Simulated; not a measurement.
# GaS (layers cut from the bulk crystal): the gap up the ladder of methods, part 2 of 2

What gap does each level of theory give for GaS (layers cut from the bulk crystal), and in what time?

Density functionals, hybrids and G0W0, plane waves, PAW. Known limits of the many-body steps: finite bands, screening cutoff and k mesh; no spin-orbit coupling in G0W0; d shells not analysed; screening cutoff under 40 eV in some runs.

So far. Step 3 (PBE+SOC on the 6×6×1 mesh): Over mesh and listed points the gap is 2.078 eV, from k = (0.100, 0.000, 0.000) to k = (0.500, 0.000, 0.000). The least direct gap found is 2.194 eV, at k = Γ. On the 6×6×1 mesh alone the same run gives 2.106 eV, so that mesh misses an edge of PBE+SOC: 2.106 − 2.078 = +0.028 eV. PBE+SOC against PBE: 2.078 − 2.079 = −0.001 eV, with the same mesh, set of files (read in its fully relativistic form for the spin-orbit run) and cutoff, and both edges at the same k points.

### Step 5. G0W0@PBE, 6×6×1 mesh, 429 empty bands, screening to 50 eV, PAW set soft_1 files

G0W0 replaces the xc potential by a self-energy built once from the orbitals of the start. Levels are corrected in the window of bands that the input names, at points of the mesh.

This step: G0W0 on PBE, plane waves, PAW; PAW set soft_1.

The input, input.yaml:

```yaml
crystal:
  lattice:
    - [3.5926900727, 0.0, 0.0]
    - [-1.7963450364, 3.1113608709, 0.0]
    - [0.0, 0.0, 47.9]
  atoms:
    - { symbol: S, position: [0.6666666667, 0.3333333333, 0.3709528429] }
    - { symbol: Ga, position: [0.3333333333, 0.6666666667, 0.3937448396] }
    - { symbol: Ga, position: [0.3333333333, 0.6666666667, 0.4448805094] }
    - { symbol: S, position: [0.6666666667, 0.3333333333, 0.4675880382] }
    - { symbol: S, position: [0.3333333333, 0.6666666667, 0.5324119618] }
    - { symbol: Ga, position: [0.6666666667, 0.3333333333, 0.5551194906] }
    - { symbol: Ga, position: [0.6666666667, 0.3333333333, 0.6062551604] }
    - { symbol: S, position: [0.3333333333, 0.6666666667, 0.6290471571] }
  periodic: [true, true, false]
kpoints:
  mp_grid: { grid: [6, 6, 1] }
hamiltonian:
  xc: pbe
  pseudopotentials: { kind: paw, paw: { folder: soft_1 } }
scf:
  occupations: { method: fixed }
  convergence: { dr2_threshold: 1.0e-10 }
gw:
  n_empty_bands: 429
  ecut_chi: 50.0
  qp_bands: [v2, c2]
  qp_kpoints: band_edges
  screening: { model: contour_deformation }
```

Run with:

```bash
> dft run input.yaml --threads 4 --pin off --max-ram 17510MiB --backend cpu --events-out ev --progress --plain --runs-dir out
```

Numbers of over 12 decimals in the logs are rounded to 6 here.

Output:

```text
[...]
Crystal: 8 atoms, lattice volume = 535.434 Å³
Basis set: ecut = 420 eV, 10265 PW (Γ)
Bands: 46, of which v1, the nominal top of the filled ones, is band 38 counted from 1 (37 counted from 0)
Symmetry: 12 space group operations
[...]
k-points: 7 of 36
[...]
1    40     -2.6501   -10.4174    -3.5997   -15.0700  0.7760    -1.5779    -1.5973  root
[...]
6    37     -7.5327   -16.4088     1.9838   -13.8624  0.7597    -8.1011    -8.0953  root
     6    38     -7.5327   -16.4088     1.9838   -13.8624  0.7597    -8.1011    -8.0953  root
     6    39     -3.6716    -7.1625    -3.2250   -10.8055  0.7906    -3.2513    -3.2536  root
     6    40     -3.4078    -7.5337    -3.2801   -11.2723  0.7863    -2.9462    -2.9492  root
[key lines of the parts left out:]
SCF converged after 14 iterations
Free energy (F): -18745.532048 eV
Fermi energy:    -5.975799 eV
```

Wall time 4.3 min (4 threads of Arm Neoverse V2, shared host); peak memory 3.8 GiB; 17 min of CPU time.

Numbers from this step:

```yaml
bands_summed: 467
plane_waves_in_the_screening_matrix: 415
g0w0_gap_over_the_corrected_points: 3.025 eV
k_of_the_valence_top: 0, 0, 0
k_of_the_conduction_bottom: 0, -0.5, 0
starting_gap_on_the_mesh: 2.108 eV
z_at_the_valence_top: 0.7666
z_at_the_conduction_bottom: 0.7904
least_direct_g0w0_gap_over_the_corrected_points: 3.517 eV
```

Over all 7 irreducible mesh points the G0W0 gap is 3.025 eV, from k = Γ to k = (0.000, -0.500, 0.000). The PBE gap of this run on the mesh is 2.108 eV. The two states that bound the G0W0 gap lie that far apart at the start, so the correction of the gap is 3.025 − 2.108 = +0.917 eV.

### Step 6. The ladder

Each gap is the least one over the points named; times are wall times on shared hosts, not benchmarks. A G0W0 time includes the run's own self-consistent start. Runs with listed points see these and the mesh alone, so an edge that moves elsewhere is missed. Rows marked * are further runs, not shown as steps, whose inputs differ from the G0W0 step on the same start in the columns given; solver thresholds can differ too. Symmetry makes (0.500, 0.000, 0.000) and (0.000, -0.500, 0.000) one point.

```
    level   mesh       files, cutoff  bands summed, screening                         points  gap (eV)            valence top       conduction bottom  least direct gap (eV)     time
      PBE  6×6×1  soft_1 PAW, 420 eV                        -                  mesh and path     2.079  (0.100, 0.000, 0.000)   (0.500, 0.000, 0.000)                  2.195    9.1 s
  PBE+SOC  6×6×1  soft_1 PAW, 420 eV                        -         mesh and listed points     2.078  (0.100, 0.000, 0.000)   (0.500, 0.000, 0.000)                  2.194     49 s
    HSE06  6×6×1  soft_1 PAW, 420 eV                        -         mesh and listed points     2.805  (0.100, 0.000, 0.000)   (0.500, 0.000, 0.000)                  3.188  3.1 min
G0W0@PBE*  6×6×1  soft_1 PAW, 420 eV               218, 28 eV  all 7 irreducible mesh points     2.953                      Γ  (0.000, -0.500, 0.000)                  3.499     82 s
 G0W0@PBE  6×6×1  soft_1 PAW, 420 eV               467, 50 eV  all 7 irreducible mesh points     3.025                      Γ  (0.000, -0.500, 0.000)                  3.517  4.3 min
```

### Step 7. Results

```
PBE, over mesh and path                                         : 2.079 eV
PBE+SOC, over mesh and listed points                            : 2.078 eV
HSE06, over mesh and listed points                              : 2.805 eV
G0W0@PBE (467 bands, 6×6×1), over all 7 irreducible mesh points : 3.025 eV
known limits                                                    : finite bands, screening cutoff and k mesh; no spin-orbit coupling in G0W0; d shells not analysed; screening cutoff under 40 eV in some runs
```

In words: The rows run from 2.078 eV (PBE+SOC) to 3.025 eV (G0W0@PBE (467 bands, 6×6×1)). They differ in bands and screening cutoff of G0W0 and the points over which the gap was sought as well as in level, so only pairs that share these are like for like. PBE+SOC against PBE: 2.078 − 2.079 = −0.001 eV, with the same mesh, set of files (read in its fully relativistic form for the spin-orbit run) and cutoff, and both edges at the same k points. The spin-orbit run sees mesh and listed points alone, so its gap is an upper bound: the coupling can move an edge off these points, and the change over the zone, its sign included where it is small, is not known. HSE06 against PBE: 2.805 − 2.079 = +0.726 eV, with the same mesh, files and cutoff, and both edges at the same k points. G0W0@PBE (467 bands, 6×6×1) moves the gap of its own start on the mesh by 3.025 − 2.108 = +0.917 eV, between the same two levels. Over mesh and path, PBE puts the valence top at k = (0.100, 0.000, 0.000), where no G0W0 correction was computed. The G0W0 gap over the whole zone is therefore not known from this run; at its settings it can only be equal to or under the 3.025 eV found, and no correction is carried over from another point. For the start itself the gap is 2.079 eV over mesh and path and 2.108 eV on the mesh of the G0W0 run. What spin-orbit coupling does to the G0W0 levels was not computed, so no sum with the G0W0 gap is formed. For G0W0@PBE: from 218 bands and 28 eV to 467 bands and 50 eV the gap moves by 3.025 − 2.953 = +0.072 eV; bands and screening cutoff rise together, so their parts are not told apart. Two runs can't test a law of convergence, so the limit is not known. The G0W0 runs are scalar-relativistic. One-shot GW is known to converge slowly in bands for compounds with shallow d shells. The cell holds Ga; the filling of the d shell and its place against the gap were not analysed here. No pair of G0W0 runs that differ in the mesh alone is shown (6×6×1 is a supercell whose nearest images lie 22 Å apart), so the error from the mesh is not known here. G0W0 is shown with one set of atomic data (soft_1 PAW), so the error from the files is not known here. A screening cutoff under 40 eV is crude: G0W0@PBE with 218 bands at 28 eV.

[Paths, hosts, dates, memory and timing lines, banners, echoed tables and standing remarks are left out of the program output.]

[Logs are printed without paths, hosts, clocks, repeated set-up lines and the standing remarks that a program may print on its own settings, such as how far it seeks lower states.]

[Runs of the session that timed out or met a known fault of the program may be left out.]

[Cells called generated may have been cut or substituted from an entry of the Crystallography Open Database or the Materials Project.]

[Hosts, paths, dates, database ids (printed as entryN), source tags and the programs' standing remarks are cut or masked in the printed files.]
